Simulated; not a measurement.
# The vacancy V_B in BP (F-43m) at charge −2, part 2 of 2

How does the lattice of BP (F-43m) respond to V_B at charge −2, and which states lie at the filling edge? The model is a cell of 54 host atoms with 1 B taken out.

Plane-wave PAW DFT, r2SCAN; relaxation and single points of a defect supercell at fixed charge in a uniform background.

So far: The structure; Relaxing the atoms, r2SCAN.

## (3) Single point on the relaxed structure

Level of this step: plane-wave PAW DFT, r2SCAN; single point of a charged defect supercell on the structure relaxed with r2SCAN; PAW set soft_1.

This run also reports how far each state near the gap is spread, and the spin density at the nuclei.

qm2_M1.point/input.yaml

```yaml
crystal:
  checkpoint: "../qm2_M1.relax.run"
  host: checkpoint
total_charge: -2
basis:
  ecutwfc: 500
  xc_grid: 2
hamiltonian:
  xc: r2scan
  pseudopotentials: { kind: paw, paw: { folder: soft_1 } }
kpoints:
  mp_grid: { grid: [2, 2, 2], shift: [0.5, 0.5, 0.5] }
magnetization:
  spin_polarized: true
  initial_magnetization: 1
  spin_locking: { lock_magnetization: hard }
scf:
  occupations: { method: fixed }
  max_iter: 100
output:
  forces: true
  eigenvalues: true
  charged_corrections:
    epsilon: 9.31
    static_epsilon: 9.42
    defect_position: [0.666667, 0.333333, 0.666667]
  eigenstates: { localisation: true }
  populations: true
  efg: {}
checkpoint:
  read: "../qm2_M1.relax.run"
  write: "../qm2_M1.point.run"
  compress: false
  write_wavefunctions: false
  write_every: 100000
```

Run with:

```
> dft run input.yaml --threads 4 --pin off --max-ram 7536MiB --backend cpu --events-out ev --progress --plain --runs-dir out
```

Numbers of over 12 decimals in the logs are rounded to 6 here.

The program printed:

```text
[...]
crystal.checkpoint: the structure is that of <dir>, a `relax` run, at its step 5: its result, under r2scan at a charge of -2 e; 53 atoms read, 0 with a starting moment; crystal.structure_sha256 for this input is
[...]
Crystal: 53 atoms, lattice volume = 658.912 Å³
Basis set: ecut = 500 eV, 16625 PW (Γ), exchange–correlation on 144×144×144 points (8 copies of the dense FFT grid, shifted against one another)
Bands: 161, of which v1, the nominal top of the filled ones, is band 108 counted from 1 (107 counted from 0)
Symmetry: 1 space group operations
[...]
k-points: 4 of 8 (time reversal used)
[...]
Stability of the state it starts from, as read at its close in the collinear treatment: not read, because the mixer in use, unlike msr1, does not test its closes by its own steps (another_mixer); its run was given moments
Starting moments: Σ|m| = 1 μB on 53 of 53 sites; this step starts from the density that it was given
[...]
SCF iter   1: F=—  HF=-24571.009517 eV  |F-HF|=—  |Δ(HF+E_count)|=         —  Δρ=2.57e-7 (↑2.18e-7 ↓2.57e-7)  dr2=1.71e-9  dr2_τ=4.34e-12  dr2_m=1.47e-11  M=1.000 μB ∫|m|=1.103 μB  β_m=1.20  ethr=2.53e-12  ⟨swp⟩=3.5  Hψ=3046  notcnv=0
[...]
SCF iter   2: F=-24571.009517 eV  HF=-24571.009517 eV  |F-HF|=4.00e-11  |Δ(HF+E_count)|=  2.62e-10  Δρ=1.93e-7 (↑1.79e-7 ↓1.93e-7)  dr2=1.15e-9  dr2_τ=2.38e-12  dr2_m=1.60e-12  M=1.000 μB ∫|m|=1.103 μB  ethr=1.00e-12  ⟨swp⟩=2.0  Hψ=1414  notcnv=0
SCF 1 converged in 2 iterations: F = -24571.009517 eV  dr2 = 1.15e-9
[...]
this state was not tested for a lower state beside it, because the mixer in use, unlike msr1, does not test its closes by its own steps (another_mixer; see scf.mixing.algorithm and scf.lower_state_search)
SCF converged after 2 iterations
Magnetization: 1.0000 μB (108.0000 up, 107.0000 down)
Absolute magnetization: 1.1048 μB (∫|ρ↑−ρ↓|, with the PAW one-centre terms)
[...]
Per-site moments (μB) at R_I (Å): [(-0.0002176, 0.823345), (0.014520, 0.817311), (0.000103574, 0.823248), [... 50 left out ...]
Free energy (F): -24571.009517 eV
[...]
Internal energy: -24571.009517 eV  (E = F + TS)
E sigma→0 (E₀):  -24571.009517 eV
Fermi energy:    9.556400 (↑ 9.213541, ↓ 9.556400) eV
[...]
--- Forces (eV/Å), atoms counted from 1 ---
  atom   1  B      0.00097923     0.00086334     0.00599052
  atom   2  P      0.00409990    -0.00187012     0.00404311
  [... 2 atoms left out ...]
  atom   5  B      0.01140528    -0.01091100    -0.00637112
  [... 16 atoms left out ...]
  atom  22  P     -0.00375108    -0.00496229     0.01720386
  [... 1 atom left out ...]
  atom  24  P      0.00468293     0.00860668     0.00443891
  atom  25  B     -0.00571033    -0.00684131     0.00607720
  [... 2 atoms left out ...]
  atom  28  P      0.00542546    -0.00214579     0.00059077
  [... 6 atoms left out ...]
  atom  35  B      0.00078185     0.00408281     0.00194227
  [... 1 atom left out ...]
  atom  37  B      0.00877747     0.00432326    -0.00554197
  [... 2 atoms left out ...]
  atom  40  P     -0.00754933     0.01293704     0.00465466
  [... 4 atoms left out ...]
  atom  45  B     -0.00187712    -0.00406423    -0.01254019
  [... 4 atoms left out ...]
  atom  50  B     -0.00492945     0.00753421    -0.00663790
  [... 3 atoms left out ...]
  max |Σ_I F_I| component: 1.96e-3 eV/Å
--- PAW observables at the nuclei: V_zz in 10²¹ V/m², potentials from the cell's mean, atoms counted from 1 ---
  [... 8 lines on atoms farther from the defect left out ...]
  atom   5  B  V_zz =    -0.267601   η = 0.0585   by run symmetry: allowed
            electrostatic potential = -324.716498 V   contact ρ = 485.140166 e/Å³   contact ρ_s (e/Å³): all electrons +0.014789, valence +0.032330
  [... 32 lines on atoms farther from the defect left out ...]
  atom  22  P  V_zz =    -9.113215   η = 0.0060   by run symmetry: allowed
[...]
atom  24  P  V_zz =    -5.923535   η = 0.0435   by run symmetry: allowed
[...]
atom  25  B  V_zz =    -0.329050   η = 0.4566   by run symmetry: allowed
[...]
atom  28  P  V_zz =    -4.132356   η = 0.1475   by run symmetry: allowed
[...]
atom  35  B  V_zz =    -0.269208   η = 0.0684   by run symmetry: allowed
[...]
atom  37  B  V_zz =    -0.324229   η = 0.4105   by run symmetry: allowed
[...]
atom  40  P  V_zz =    -4.296102   η = 0.1528   by run symmetry: allowed
[...]
atom  45  B  V_zz =    -0.459121   η = 0.5117   by run symmetry: allowed
[...]
atom  50  B  V_zz =    -0.314220   η = 0.3648   by run symmetry: allowed
[...]
--- Charged-cell corrections in eV (Makov–Payne, q = -2.000 e, ε = 9.310 of the electrons, 9.420 with the ions) ---
[...]
E_corr1          = +1.026745  (monopole, q²α_M/2εL)
  F Makov-Payne    = n/a  (the rows are of the electrons' constant alone; dft place-levels tells what screens the charge)
[...]
--- Band table (eV; the first three rows and the last of 8) ---
[...]
[... further k-points left out ...]
--- Löwdin populations: 53 sites ---
  site symbol       q [e]    m [muB]
     0      B      3.6165    -0.0007
     1      P      4.3533     0.0257
  [... 2 atoms left out ...]
     4      B      3.6100     0.0208
  [... 16 atoms left out ...]
    21      P      4.7810     0.0060
  [... 1 atom left out ...]
    23      P      4.6928     0.1900
    24      B      3.6157     0.0127
  [... 2 atoms left out ...]
    27      P      4.6486     0.2774
  [... 6 atoms left out ...]
    34      B      3.6103     0.0201
  [... 1 atom left out ...]
    36      B      3.6152     0.0138
  [... 2 atoms left out ...]
    39      P      4.6531     0.2692
  [... 4 atoms left out ...]
    44      B      3.6180     0.0095
  [... 4 atoms left out ...]
    49      B      3.6183     0.0078
  [... 3 atoms left out ...]
  spilling = 0.008367 (of n_electrons = 215.000000)
```

Wall time 55 s (4 threads of Arm Neoverse V1, shared host); peak memory 3 GiB.

States next to the filling edge at the first k-point, on the run's own zero (eigenstates.tsv). The participation number counts the atoms that a state is spread over, of 53; bands count from 0.

| spin | band | energy (eV) | occupation | participation | largest share on | share |
| --- | --- | --- | --- | --- | --- | --- |
| down | 101 | 7.216 | 1.00 | 40.9 | P22 | 0.05 |
| down | 102 | 7.227 | 1.00 | 47.5 | P47 | 0.03 |
| down | 103 | 7.913 | 1.00 | 44.8 | P24 | 0.04 |
| down | 104 | 7.919 | 1.00 | 45.1 | P28 | 0.03 |
| down | 105 | 8.962 | 1.00 | 6.1 | P22 | 0.38 |
| down | 106 | 9.556 | 1.00 | 7.9 | P24 | 0.31 |
| down | 107 | 9.632 | 0.00 | 8.3 | P28 | 0.24 |
| down | 108 | 10.338 | 0.00 | 50.6 | P24 | 0.03 |
| down | 109 | 10.351 | 0.00 | 50.2 | P28 | 0.03 |
| down | 110 | 10.368 | 0.00 | 49.3 | P14 | 0.03 |
| down | 111 | 10.596 | 0.00 | 46.9 | B17 | 0.03 |
| up | 102 | 7.213 | 1.00 | 47.0 | P47 | 0.03 |
| up | 103 | 7.852 | 1.00 | 42.2 | P28 | 0.05 |
| up | 104 | 7.865 | 1.00 | 42.7 | P24 | 0.05 |
| up | 105 | 8.870 | 1.00 | 5.8 | P22 | 0.39 |
| up | 106 | 9.150 | 1.00 | 8.7 | P28 | 0.23 |
| up | 107 | 9.213 | 1.00 | 7.7 | P24 | 0.32 |
| up | 108 | 10.315 | 0.00 | 51.1 | P8 | 0.03 |
| up | 109 | 10.317 | 0.00 | 50.9 | P8 | 0.03 |
| up | 110 | 10.350 | 0.00 | 49.5 | P14 | 0.03 |
| up | 111 | 10.588 | 0.00 | 47.1 | P18 | 0.03 |
| up | 112 | 10.589 | 0.00 | 47.0 | P49 | 0.03 |

Valence electrons by atom (Löwdin), nearest atoms first, with the excess over far atoms of the same element, which can also hold differences between inequivalent host sites (the log counts sites from 0):

| atom | distance from the centre (Å) | electrons | excess |
| --- | --- | --- | --- |
| P22 | 1.96 | 4.781 | 0.420 |
| P28 | 1.98 | 4.649 | 0.288 |
| P24 | 1.98 | 4.693 | 0.332 |
| P40 | 1.98 | 4.653 | 0.292 |
| B35 | 3.23 | 3.610 | -0.008 |
| B5 | 3.24 | 3.610 | -0.008 |
| B25 | 3.25 | 3.616 | -0.002 |
| B50 | 3.25 | 3.618 | 0.000 |

The largest moments in the atoms' spheres: P28 0.10, P40 0.10, P24 0.07, B5 0.02, B35 0.02, P16 0.02 μB.

Contact couplings A = (2/3) μ0 ge μB gN μN ρs / (2S h), for each element's most abundant magnetic isotope:

| atom | isotope | distance from the centre (Å) | contact spin density (e/Å³) | A (MHz) |
| --- | --- | --- | --- | --- |
| P28 | 31P | 1.98 | 1.72 | 462.4 |
| P40 | 31P | 1.98 | 1.67 | 449.1 |
| P24 | 31P | 1.98 | 1.09 | 293.1 |
| P2 | 31P | 5.01 | 0.0916 | 24.6 |
| P32 | 31P | 5.01 | 0.0890 | 23.9 |
| P20 | 31P | 5.01 | 0.0845 | 22.7 |
| P34 | 31P | 5.01 | 0.0838 | 22.5 |
| P4 | 31P | 5.01 | 0.0826 | 22.2 |
| P16 | 31P | 5.01 | 0.0780 | 20.9 |
| P42 | 31P | 3.81 | 0.0314 | 8.4 |

From the caveats of place-levels on the r2SCAN run of this state at a 2×2×2 shifted mesh, each cut to its opening words:

- charge −2 (1 μB): it parts from the run that its charge is read beside by 2 carriers, of which the mean alone is read, by its potential at epsilon 9.31, taken for that of held [...]
- charge −2 (1 μB): a band-filling correction moves a carrier to the host's band edge, which changes its energy by -0.030 eV
- charge −2 (1 μB): its alignment with the host at atomic sites is doubtful: the mean over the far sites moves by +0.1824 eV from their farther parts to their nearer, more than [...]
- charge −2 (1 μB): filled levels lie above empty ones at the fixed electron count
- charge −2 (1 μB): flagged: stability check not made

## (4) Outcome

```
charge                                                                 : −2
total moment                                                           : 1.00 μB, locked in the input
energy gained in the first finished relaxation of this state as set up : 1.52 eV, from the randomly displaced start
largest displacement from the ideal sites                              : 0.04 Å
atoms nearest to the centre                                            : P 1.96, P 1.98, P 1.98, P 1.98, B 3.23, B 3.24, B 3.25, B 3.25, B 3.25, B 3.25, B 3.25, B 3.25, B 3.25, B 3.25 Å
states at the filling edge                                             : highest filled above lowest empty
```

At charge −2 the cell relaxes by 1.52 eV from its start (a figure that depends in part on that start) in its first finished relaxation; after the last one (r2SCAN) atoms stand up to 0.04 Å from the ideal sites. place-levels (r2SCAN) holds charge −2 at 1 μB, and puts (−1/−2) at 1.51 eV (with band filling) (no change of the lowest state) and (−2/−3) at 1.50 eV (with band filling) (no change of the lowest state) above the valence top, with a gap of 1.47 eV. The energy fell by 1.519 eV from the randomly displaced start; against the sites as typed, B45 ends farthest off, by 0.04 Å, once the mean shift is taken out. Against a neutral run at the same places, place-levels reads the difference in charge as narrow (1.36 Å where it is widest against the cell, wide from 1.38 Å); the carrier so read can be that of either run. Under r2SCAN at a 2×2×2 shifted mesh, the highest filled level lies above the lowest empty one, over k-points or spin channels, which fixed occupations don't describe. Under r2SCAN at a 2×2×2 shifted mesh, the place-levels run that reads this state adds a band-filling term of -0.03 eV, which it does where it finds carriers beyond a band edge of the host. Under r2SCAN the spin or a carrier reads as spread out; as far as it is, those hyperfine couplings shrink as the cell grows and aren't those of a centre alone. What this leaves open: r2SCAN makes the gap too small and tends to spread out bound carriers.

[Logs are printed without paths, hosts, clocks, repeated set-up lines and the standing remarks that a program may print on its own settings, such as how far it seeks lower states.]

[Hosts, paths, dates, database ids (printed as entryN), source tags and the programs' standing remarks are cut or masked in the printed files.]

[A defect's name tells the site on which it was built; relaxed atoms can leave that site.]

[For some hosts the program warned that the k-mesh of the response run may be too coarse for force constants and the static dielectric constant; such warnings are not shown here.]
